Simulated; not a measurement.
**The self-interstitial Ti_i (4-fold void) in TiO2 (Pbcn) at charge +2**

How does the lattice of TiO2 (Pbcn) respond to Ti_i (4-fold void) at charge +2, and which states lie at the filling edge? The model is a cell of 96 host atoms with 1 Ti put in.

Method: plane-wave PAW DFT, r2SCAN; relaxation and single points of a defect supercell at fixed charge in a uniform background.

## 1. Starting point

The cell holds 97 atoms: 33 Ti and 64 O. Cell: a = 9.092 Å, b = 11.028 Å, c = 9.789 Å, α = 90.0°, β = 90.0°, γ = 90.0°. It derives from TiO2 (space group Pbcn). Nearest the centre at fractional (0.312, 0.062, 0.378): Ti97 at 0.00 Å, O23 at 1.72 Å, O31 at 1.72 Å, O9 at 1.73 Å, Ti52 at 1.73 Å, O12 at 2.29 Å, O30 at 2.38 Å, O10 at 2.44 Å. The cell carries charge +2.

The host's dielectric constants go in as inputs: (8.12, 6.56, 7.66) for the electrons alone, (96.87, 32.60, 88.33) with the ions, computed on the host (DFPT, PBEsol, on the r2SCAN cell), and a cell off the functional's own equilibrium shifts the ionic part.

The cell's shortest repeat is 9.1 Å.

## 2. Geometry, r2SCAN

Each atom starts 0.05 Å or so off its site in a random direction. Forces are taken at one point at (¼, ¼, ¼). The cell holds 2 electrons fewer than the neutral one, with a uniform background that keeps it neutral on the whole.

The input, qp2.relax/input.yaml:

```yaml
crystal:
  lattice:
    - [9.09219236, 0.0, 0.0]
    - [0.0, 11.02767219, 0.0]
    - [0.0, 0.0, 9.78926936]
  atoms:
    - { symbol: Ti, position: [0.25, 0.33790918, 0.375] }
    - { symbol: Ti, position: [0.0, 0.41209082, 0.125] }
    - { symbol: Ti, position: [0.25, 0.16209082, 0.125] }
    - { symbol: Ti, position: [0.0, 0.08790918, 0.375] }
    - { symbol: O, position: [0.36443544, 0.30908056, 0.04041664] }
    - { symbol: O, position: [0.11443544, 0.44091944, 0.45958336] }
    - { symbol: O, position: [0.38556456, 0.44091944, 0.29041664] }
    - { symbol: O, position: [0.13556456, 0.30908056, 0.20958336] }
    - { symbol: O, position: [0.36443544, 0.19091944, 0.29041664] }
    - { symbol: O, position: [0.11443544, 0.05908056, 0.20958336] }
    - { symbol: O, position: [0.38556456, 0.05908056, 0.04041664] }
    - { symbol: O, position: [0.13556456, 0.19091944, 0.45958336] }
[... 2 atom lines left out ...]
    - { symbol: Ti, position: [0.25, 0.16209082, 0.625] }
[... 1 atom line left out ...]
    - { symbol: O, position: [0.36443544, 0.30908056, 0.54041664] }
[... 2 atom lines left out ...]
    - { symbol: O, position: [0.13556456, 0.30908056, 0.70958336] }
    - { symbol: O, position: [0.36443544, 0.19091944, 0.79041664] }
    - { symbol: O, position: [0.11443544, 0.05908056, 0.70958336] }
    - { symbol: O, position: [0.38556456, 0.05908056, 0.54041664] }
    - { symbol: O, position: [0.13556456, 0.19091944, 0.95958336] }
    - { symbol: Ti, position: [0.25, 0.83790918, 0.375] }
    - { symbol: Ti, position: [0.0, 0.91209082, 0.125] }
[... 2 atom lines left out ...]
    - { symbol: O, position: [0.36443544, 0.80908056, 0.04041664] }
    - { symbol: O, position: [0.11443544, 0.94091944, 0.45958336] }
    - { symbol: O, position: [0.38556456, 0.94091944, 0.29041664] }
    - { symbol: O, position: [0.13556456, 0.80908056, 0.20958336] }
    - { symbol: O, position: [0.36443544, 0.69091944, 0.29041664] }
[... 2 atom lines left out ...]
    - { symbol: O, position: [0.13556456, 0.69091944, 0.45958336] }
[... 1 atom line left out ...]
    - { symbol: Ti, position: [0.0, 0.91209082, 0.625] }
[... 2 atom lines left out ...]
    - { symbol: O, position: [0.36443544, 0.80908056, 0.54041664] }
    - { symbol: O, position: [0.11443544, 0.94091944, 0.95958336] }
    - { symbol: O, position: [0.38556456, 0.94091944, 0.79041664] }
    - { symbol: O, position: [0.13556456, 0.80908056, 0.70958336] }
[... 7 atom lines left out ...]
    - { symbol: Ti, position: [0.5, 0.08790918, 0.375] }
[... 3 atom lines left out ...]
    - { symbol: O, position: [0.63556456, 0.30908056, 0.20958336] }
    - { symbol: O, position: [0.86443544, 0.19091944, 0.29041664] }
    - { symbol: O, position: [0.61443544, 0.05908056, 0.20958336] }
[... 1 atom line left out ...]
    - { symbol: O, position: [0.63556456, 0.19091944, 0.45958336] }
[... 9 atom lines left out ...]
    - { symbol: O, position: [0.61443544, 0.05908056, 0.70958336] }
    - { symbol: O, position: [0.88556456, 0.05908056, 0.54041664] }
[... 1 atom line left out ...]
    - { symbol: Ti, position: [0.75, 0.83790918, 0.375] }
    - { symbol: Ti, position: [0.5, 0.91209082, 0.125] }
[... 3 atom lines left out ...]
    - { symbol: O, position: [0.61443544, 0.94091944, 0.45958336] }
    - { symbol: O, position: [0.88556456, 0.94091944, 0.29041664] }
    - { symbol: O, position: [0.63556456, 0.80908056, 0.20958336] }
[... 5 atom lines left out ...]
    - { symbol: Ti, position: [0.5, 0.91209082, 0.625] }
[... 10 atom lines left out ...]
    - { symbol: Ti, position: [0.312369, 0.062218, 0.378465] }
  host:
    repeats: [2, 2, 2]
    atoms:
      - { symbol: Ti, position: [0.5, 0.67581836, 0.75] }
      - { symbol: Ti, position: [0.0, 0.82418164, 0.25] }
      # ... 10 more atoms of the perfect host
total_charge: 2
basis:
  ecutwfc: 500
  xc_grid: 2
hamiltonian:
  xc: r2scan
  pseudopotentials: { kind: paw, paw: { folder: soft_1 } }
kpoints:
  mp_grid: { grid: [1, 1, 1], shift: [0.25, 0.25, 0.25] }
scf:
  occupations: { method: fixed }
  max_iter: 60
output:
  forces: true
  charged_corrections:
    epsilon: [8.12, 6.56, 7.66]
    static_epsilon: [96.87, 32.6, 88.33]
    defect_position: [0.312369, 0.062218, 0.378465]
relax:
  f_tol: 0.02
  max_steps: 80
  random_displacement: { amplitude: 0.05, seed: 9601 }
checkpoint:
  write: "../qp2.relax.run"
  compress: false
  write_wavefunctions: true
  write_every: 100000
```

Launch:

```
$ dft run input.yaml --threads 5 --pin off --max-ram 37683MiB --backend cuda --events-out ev --progress --plain --runs-dir out
```

Numbers of over 12 decimals in the logs are rounded to 6 here.

What it wrote:

```text
[... repeated set-up lines and file paths are left out, and long positions are rounded to six places ...]
Engine: dft, x86_64-unknown-linux-gnu
Pseudopotentials: kind: paw
Pseudopotential: Ti, paw, valence charge 12, recommended cutoff 500 eV (meta_gga), soft_1/Ti.paw
Pseudopotential: O, paw, valence charge 6, recommended cutoff 500 eV (meta_gga), soft_1/O.paw
Functional definition: r2SCAN
  parameter k0 = 0.174
  parameter k1 = 0.065
  parameter a1 = 4.9479
  exchange = r2scan_x(k0 = k0, k1 = k1, a1 = a1)
  correlation = r2scan_c
device memory: the entry about to start is reckoned to put 6.1 GiB on a device that reports 73.5 GiB free
GPU FFT provider: cuFFT
GPU libraries: cuBLAS 13.8.2, cuFFT 12.4.0, cuSOLVER 12.3.4
Crystal: 97 atoms, lattice volume = 981.528 Å³
Basis set: ecut = 500 eV, 24899 PW (Γ), exchange–correlation on 144×162×144 points (8 copies of the dense FFT grid, shifted against one another)
Bands: 486, of which v1, the nominal top of the filled ones, is band 389 counted from 1 (388 counted from 0)
Symmetry: 1 space group operations
k-points: 1
Non-local potential: Ti, projectors of the file, l = 0: 3, l = 1: 2, l = 2: 3, l = 3: 1
Non-local potential: O, projectors of the file, l = 0: 2, l = 1: 2, l = 2: 1
PAW form: soft (Blöchl's): semilocal exchange-correlation on the pseudo side does not see the compensation charge
PAW frozen core: Ti, regenerated for the run's functional (the file was generated under x = pbe(κ = 0.804, μ = 0.219515), c = pbe(β = 0.066725))
PAW frozen core: O, regenerated for the run's functional (the file was generated under x = pbe(κ = 0.804, μ = 0.219515), c = pbe(β = 0.066725))
PAW one-centre angular grid: Ti, 590 points (default); XC on 160 Gauss nodes
PAW one-centre angular grid: O, 302 points (default); XC on 160 Gauss nodes
Initial density: superposition of atomic densities (chi_scale 0.1, normalization cell, long waves kept (reshape's long-wave potential 0.49 eV rms))
Initial wavefunctions: pseudopotential atomic-orbital guess
GPU buffer pool allocated for 419904 grid points (all kernels)
GPU transforms: local potential and band sums: pruned to the plane-wave sphere, on 72×81×72
Functional: x = r2scan, c = r2scan; τ floored in thin density (d = 2e-4 eV/Å³)
SCF iter   1: F=—  HF=-119215.290684 eV  |F-HF|=—  |Δ(HF+E_count)|=         —  Δρ=1.17e-1  dr2=3.11e2  dr2_τ=1.41e1  ethr=3.10e-3  ⟨swp⟩=4.0  Hψ=1316  notcnv=0  defer=94
preconditioner: auto → Resta (q_TF=auto, 2.625 Å⁻¹)  ε∞=7.4  [insulator: Δε(μ)=0.026 eV  Ē_g=10.656 eV  n_scr=286 (ndim 8)  ℏωp=26.9 eV  f_vac=0.000  ε∞_Penn≈7.4]
SCF iter   2: F=—  HF=-119204.462588 eV  |F-HF|=—  |Δ(HF+E_count)|=    1.08e1  Δρ=7.36e-2  dr2=7.17e1  dr2_τ=8.21e0  ethr=3.10e-3  ⟨swp⟩=4.0  Hψ=1162  notcnv=0  defer=88
SCF iter   3: F=—  HF=-119197.202648 eV  |F-HF|=—  |Δ(HF+E_count)|=    7.26e0  Δρ=3.81e-2  dr2=1.40e1  dr2_τ=7.13e-1  ethr=3.10e-3  ⟨swp⟩=4.0  Hψ=921  notcnv=0  defer=93
SCF iter   4: F=—  HF=-119197.136701 eV  |F-HF|=—  |Δ(HF+E_count)|=   6.59e-2  Δρ=2.65e-2  dr2=7.74e0  dr2_τ=5.83e-1  ethr=1.80e-3  ⟨swp⟩=3.0  Hψ=913  notcnv=0  defer=95
SCF iter   5: F=—  HF=-119197.090709 eV  |F-HF|=—  |Δ(HF+E_count)|=   4.60e-2  Δρ=1.31e-2  dr2=1.97e0  dr2_τ=1.14e-1  ethr=9.95e-4  ⟨swp⟩=2.0  Hψ=882  notcnv=0  defer=95
SCF iter   6: F=—  HF=-119196.948441 eV  |F-HF|=—  |Δ(HF+E_count)|=   1.42e-1  Δρ=5.16e-3  dr2=2.86e-1  dr2_τ=2.71e-2  ethr=2.53e-4  ⟨swp⟩=4.0  Hψ=792  notcnv=0  defer=95
SCF iter   7: F=—  HF=-119196.914717 eV  |F-HF|=—  |Δ(HF+E_count)|=   3.37e-2  Δρ=1.88e-3  dr2=4.31e-2  dr2_τ=4.29e-3  ethr=3.68e-5  ⟨swp⟩=2.0  Hψ=778  notcnv=0  defer=95
SCF iter   8: F=—  HF=-119196.917547 eV  |F-HF|=—  |Δ(HF+E_count)|=   2.83e-3  Δρ=9.14e-4  dr2=8.31e-3  dr2_τ=7.16e-4  ethr=5.54e-6  ⟨swp⟩=3.0  Hψ=656  notcnv=0  defer=95
SCF iter   9: F=—  HF=-119196.921315 eV  |F-HF|=—  |Δ(HF+E_count)|=   3.77e-3  Δρ=4.95e-4  dr2=3.08e-3  dr2_τ=2.12e-4  ethr=1.07e-6  ⟨swp⟩=2.0  Hψ=872  notcnv=0  defer=95
SCF iter  10: F=—  HF=-119196.921124 eV  |F-HF|=—  |Δ(HF+E_count)|=   1.91e-4  Δρ=1.98e-4  dr2=3.88e-4  dr2_τ=4.63e-5  ethr=3.96e-7  ⟨swp⟩=2.0  Hψ=742  notcnv=0  defer=95
SCF iter  11: F=—  HF=-119196.921103 eV  |F-HF|=—  |Δ(HF+E_count)|=   2.12e-5  Δρ=7.74e-5  dr2=5.18e-5  dr2_τ=5.69e-6  ethr=4.99e-8  ⟨swp⟩=2.0  Hψ=647  notcnv=0  defer=95
SCF iter  12: F=-119196.921105 eV  HF=-119196.921107 eV  |F-HF|=2.25e-6  |Δ(HF+E_count)|=   4.67e-6  Δρ=3.10e-5  dr2=8.22e-6  dr2_τ=9.13e-7  ethr=1.29e-9  ⟨swp⟩=2.0  Hψ=1530  notcnv=0
SCF 1 converged in 12 iterations: F = -119196.921105 eV  dr2 = 8.22e-6
  greatest PAW one-centre occupation: 1.004 electrons in one spin orbital (limit 2), on the Ti atom at site 96 (counted from 0), in its partial waves of l = 1
relax step   1: F+E_penalty+E_count = -119196.92110522 eV  Δ(F+E_penalty+E_count) = +0.000e0 eV  max|allowed force component| = 2.433e1 eV/Å  Δτ_max = 0.0000 Å  (12 SCF iters, dr2 threshold 1.00e-5 eV, accepted)
[... the SCF cycles and remarks between the steps are left out from here to the last step ...]
relax step   2: F+E_penalty+E_count = -119206.72910728 eV  Δ(F+E_penalty+E_count) = -9.808e0 eV  max|allowed force component| = 1.543e1 eV/Å  Δτ_max = 0.1639 Å  (9 SCF iters, dr2 threshold 1.00e-4 eV, accepted)
relax step   3: F+E_penalty+E_count = -119209.90682191 eV  Δ(F+E_penalty+E_count) = -3.178e0 eV  max|allowed force component| = 4.312e0 eV/Å  Δτ_max = 0.1948 Å  (8 SCF iters, dr2 threshold 1.00e-4 eV, accepted)
relax step   4: F+E_penalty+E_count = -119210.84820595 eV  Δ(F+E_penalty+E_count) = -9.414e-1 eV  max|allowed force component| = 6.497e-1 eV/Å  Δτ_max = 0.2000 Å  (8 SCF iters, dr2 threshold 1.00e-4 eV, accepted)
relax step   5: F+E_penalty+E_count = -119211.00274279 eV  Δ(F+E_penalty+E_count) = -1.545e-1 eV  max|allowed force component| = 3.689e-1 eV/Å  Δτ_max = 0.0755 Å  (8 SCF iters, dr2 threshold 2.64e-5 eV, accepted)
relax step   6: F+E_penalty+E_count = -119211.03341746 eV  Δ(F+E_penalty+E_count) = -3.067e-2 eV  max|allowed force component| = 9.398e-2 eV/Å  Δτ_max = 0.0246 Å  (7 SCF iters, dr2 threshold 8.51e-6 eV, accepted)
relax step   7: F+E_penalty+E_count = -119211.03675857 eV  Δ(F+E_penalty+E_count) = -3.341e-3 eV  max|allowed force component| = 3.070e-2 eV/Å  Δτ_max = 0.0132 Å  (8 SCF iters, dr2 threshold 5.73e-7 eV, accepted)
SCF iter   1: F=—  HF=-119211.026373 eV  |F-HF|=—  |Δ(HF+E_count)|=         —  Δρ=4.31e-4  dr2=1.56e-3  dr2_τ=1.56e-2  ethr=1.73e-6  ⟨swp⟩=5.0  Hψ=1025  notcnv=0  defer=95
SCF iter   2: F=—  HF=-119211.030382 eV  |F-HF|=—  |Δ(HF+E_count)|=   4.01e-3  Δρ=2.33e-4  dr2=3.44e-4  dr2_τ=4.42e-5  ethr=2.00e-7  ⟨swp⟩=4.0  Hψ=911  notcnv=0  defer=93
SCF iter   3: F=—  HF=-119211.030449 eV  |F-HF|=—  |Δ(HF+E_count)|=   6.75e-5  Δρ=1.30e-4  dr2=1.40e-4  dr2_τ=1.17e-5  ethr=4.43e-8  ⟨swp⟩=4.0  Hψ=771  notcnv=0  defer=78
SCF iter   4: F=—  HF=-119211.030430 eV  |F-HF|=—  |Δ(HF+E_count)|=   1.90e-5  Δρ=3.83e-5  dr2=1.56e-5  dr2_τ=1.87e-6  ethr=1.80e-8  ⟨swp⟩=3.0  Hψ=769  notcnv=0  defer=78
SCF iter   5: F=—  HF=-119211.037432 eV  |F-HF|=—  |Δ(HF+E_count)|=   7.00e-3  Δρ=1.84e-5  dr2=2.81e-6  dr2_τ=2.79e-7  ethr=2.01e-9  ⟨swp⟩=4.0  Hψ=770  notcnv=0  defer=78
SCF iter   6: F=—  HF=-119211.037433 eV  |F-HF|=—  |Δ(HF+E_count)|=   4.43e-7  Δρ=8.92e-6  dr2=6.93e-7  dr2_τ=6.56e-8  ethr=3.61e-10  ⟨swp⟩=4.0  Hψ=770  notcnv=0  defer=78
SCF iter   7: F=—  HF=-119211.037433 eV  |F-HF|=—  |Δ(HF+E_count)|=   1.08e-7  Δρ=3.37e-6  dr2=1.16e-7  dr2_τ=1.07e-8  ethr=8.91e-11  ⟨swp⟩=4.0  Hψ=767  notcnv=0  defer=78
SCF iter   8: F=-119211.037433 eV  HF=-119211.037433 eV  |F-HF|=9.31e-10  |Δ(HF+E_count)|=   1.72e-9  Δρ=1.41e-6  dr2=1.55e-8  dr2_τ=1.55e-9  ethr=1.29e-11  ⟨swp⟩=6.0  Hψ=1295  notcnv=0
SCF 8 converged in 8 iterations: F = -119211.037433 eV  dr2 = 1.55e-8
relax step   8: F+E_penalty+E_count = -119211.03743266 eV  Δ(F+E_penalty+E_count) = -6.741e-4 eV  max|allowed force component| = 1.295e-2 eV/Å  Δτ_max = 0.0052 Å  (8 SCF iters, accepted)
NSCF: frozen V_eff on 1 k-points
the band table was solved once a step of the walk had ended and its energy, with any forces and stress, was formed, with the checks that follow a solve (2279 applications of the Hamiltonian). They found nothing against the state; [...]
iter 1 solved again at ethr=2.11e-12 eV; its pass at ethr=3.10e-3 eV (dr2=1.64e-8 eV) is discarded
SCF iter   1: F=—  HF=-119211.037433 eV  |F-HF|=—  |Δ(HF+E_count)|=         —  Δρ=1.41e-6  dr2=1.56e-8  dr2_τ=1.55e-9  ethr=2.11e-12  ⟨swp⟩=2.0  Hψ=1736  notcnv=0
SCF iter   2: F=-119211.037433 eV  HF=-119211.037433 eV  |F-HF|=6.26e-10  |Δ(HF+E_count)|=   2.42e-9  Δρ=8.11e-7  dr2=5.94e-9  dr2_τ=5.02e-10  ethr=2.01e-12  ⟨swp⟩=5.0  Hψ=1074  notcnv=0
SCF 9 converged in 2 iterations: F = -119211.037433 eV  dr2 = 5.94e-9
NSCF: frozen V_eff on 1 k-points
the band table was solved once a step of the walk had ended and its energy, with any forces and stress, was formed, with the checks that follow a solve (1785 applications of the Hamiltonian). They found nothing against the state; [...]
SCF converged after 2 iterations
Free energy (F): -119211.037433 eV
Harris-Foulkes:  -119211.037433 eV  (|F-HF|=6.26e-10)
Internal energy: -119211.037433 eV  (E = F + TS)
E sigma→0 (E₀):  -119211.037433 eV
Fermi energy:    11.372801 eV
--- Per-component energies (eV) ---
  E_band       = -6853.623665
  E_kinetic    = 20072.721928
  E_local      = -50116.167910  (includes V_loc(G=0)·N_el)
  E_nonlocal   = 5147.180070
  E_hartree    = 18915.221971
  E_xc         = -8291.089651
  E_vxc        = -11911.748716  (∫ρ·V_xc dr)
  E_paw        = -45119.172908  (= ΣΔE_a)
  E_vpaw       = -8637.132731  (= ΣTr[D̂ρ^β])
  E_aug_tail   = 0.016619  (compensation charges beyond the density's cutoff)
  E_vtau       = 761.062909  (kinetic-family band-sum trace: ∫τ·v_τ [+ j·A + Jᵃ·Aᵃ] dr)
  E_ewald      = -59809.339261
  E_core_change = -10.408292  (= ΣΔE_core)
  E_smearing   = -0.000000  (= −TS)
  E_closure    = -0.000000  (closes the sum)
  E_deformation_potential = 39.084412  (in the stress; not in F)
  Σ components = -119211.037433   (vs F -119211.037433, Δ=0.00e0)
--- Forces (eV/Å), atoms counted from 1 ---
  atom   1  Ti    -0.00877724    -0.01291206    -0.00498486
  atom   2  Ti    -0.00111445    -0.00308455     0.00178104
  [... 6 atoms left out ...]
  atom   9  O     -0.00194910     0.00460086     0.00026886
  atom  10  O      0.00534895     0.00151400     0.00494438
  [... 1 atom left out ...]
  atom  12  O     -0.00266712     0.00605780     0.00224591
  [... 2 atoms left out ...]
  atom  15  Ti    -0.00591199    -0.00693461     0.00079764
  [... 7 atoms left out ...]
  atom  23  O      0.00102567     0.00260009     0.00047226
  [... 1 atom left out ...]
  atom  25  Ti     0.00401497     0.01032260    -0.00067366
  [... 4 atoms left out ...]
  atom  30  O     -0.00459745     0.00316582    -0.00627232
  atom  31  O     -0.00468286     0.00121435    -0.00135320
  [... 20 atoms left out ...]
  atom  52  Ti     0.00538946    -0.00691013    -0.00892933
  [... 44 atoms left out ...]
  atom  97  Ti    -0.00376598     0.00165282     0.00408451
  max |Σ_I F_I| component: 6.15e-3 eV/Å
--- Charged-cell corrections in eV (Makov–Payne, q = +2.000 e, ε = [96.870, 32.600, 88.330]) ---
  F (periodic)     = -119211.037433  (uncorrected; the corrections below are reported, never added to it)
  E_corr1          = +0.101681  (monopole, q²α_M/2ε̄L, of the cell on which ε is isotropic)
  F Makov-Payne    = -119210.935752  (F + E_corr1; no measured alignment; for a localised charge, not one spread in a band: unchecked)
  no potential alignment in this run, which stands beside a crystal: run the host's input off dft write-host-input, and read the two finished runs by dft place-levels (neither reads a slab, a wire or a sheet, whose cell leaves a vacuum)
--- Band table (eV) ---
  k-point 0: bands = ["-49.7305", "-49.7082", "-49.6998", "-49.6933", [... 478 left out ...] "13.8625", "13.9054", "14.0031", "14.0220"]
--- Relaxed structure (8 steps of the walk, 8 accepted, 0 SCFs on fresh bases) ---
  F+E_penalty+E_count = -119211.03743266 eV   max|allowed force component| = 1.295e-2 eV/Å
  atoms:
    - { symbol: Ti, position: [0.250552, 0.341750, 0.375474] }
    - { symbol: Ti, position: [0.001642, 0.412655, 0.126070] }
    [... 6 atoms left out ...]
    - { symbol: O, position: [0.365731, 0.186246, 0.289707] }
    - { symbol: O, position: [0.120639, 0.062382, 0.212352] }
    [... 1 atom left out ...]
    - { symbol: O, position: [0.135254, 0.186207, 0.460917] }
    [... 2 atoms left out ...]
    - { symbol: Ti, position: [0.249481, 0.171917, 0.638696] }
    [... 7 atoms left out ...]
    - { symbol: O, position: [0.380302, 0.062345, 0.538144] }
    [... 1 atom left out ...]
    - { symbol: Ti, position: [0.250701, 0.807752, 0.375340] }
    [... 4 atoms left out ...]
    - { symbol: O, position: [0.117085, 0.937288, 0.455997] }
    - { symbol: O, position: [0.384149, 0.937498, 0.294716] }
    [... 20 atoms left out ...]
    - { symbol: Ti, position: [0.528556, 0.081470, 0.371916] }
    [... 44 atoms left out ...]
    - { symbol: Ti, position: [0.250284, 0.057686, 0.375276] }
```

It took 15 s on 1 × NVIDIA H100 80GB HBM3 with 5 threads of AMD EPYC 7R13 (Zen 3), shared host; peak memory 2.1 GiB.

Step by step:

| step | energy less that of the first step (eV) | largest force component (eV/Å) |
| --- | --- | --- |
| 1 | 0.0000 | 24.3342 |
| 2 | -9.8080 | 15.4303 |
| 3 | -12.9857 | 4.3120 |
| 4 | -13.9271 | 0.6497 |
| 5 | -14.0816 | 0.3689 |
| 6 | -14.1123 | 0.0940 |
| 7 | -14.1157 | 0.0307 |
| 8 | -14.1163 | 0.0130 |

The atoms that moved most (Å, from the sites as typed, ahead of the random displacement, the mean shift of all atoms taken out):

| atom | dx | dy | dz | length |
| --- | --- | --- | --- | --- |
| Ti97 | -0.564 | -0.047 | -0.034 | 0.566 |
| Ti25 | 0.007 | -0.329 | 0.000 | 0.329 |
| Ti52 | 0.261 | -0.068 | -0.033 | 0.271 |
| Ti4 | -0.253 | -0.066 | 0.034 | 0.263 |
| Ti3 | 0.015 | 0.113 | -0.130 | 0.172 |
| Ti15 | -0.004 | 0.112 | 0.131 | 0.172 |
| Ti51 | 0.039 | 0.045 | -0.064 | 0.088 |
| Ti63 | -0.031 | 0.044 | 0.065 | 0.084 |

The largest force component ends at 0.0130 eV/Å, within the tolerance of 0.02 eV/Å. The energy fell by 14.12 eV, counted from the randomly displaced start.

Neighbours of Ti97 at the end:

| atom | distance (Å) |
| --- | --- |
| O12 | 1.951 |
| O9 | 1.953 |
| O30 | 1.963 |
| O31 | 1.965 |
| O10 | 1.984 |
| O23 | 1.985 |
| Ti4 | 2.543 |
| Ti52 | 2.544 |

(Part 1 of 2 ends here.)

[Logs are printed without paths, hosts, clocks, repeated set-up lines and the standing remarks that a program may print on its own settings, such as how far it seeks lower states.]

[Hosts, paths, dates, database ids (printed as entryN), source tags and the programs' standing remarks are cut or masked in the printed files.]

[A defect's name tells the site on which it was built; relaxed atoms can leave that site.]

[For some hosts the program warned that the k-mesh of the response run may be too coarse for force constants and the static dielectric constant; such warnings are not shown here.]
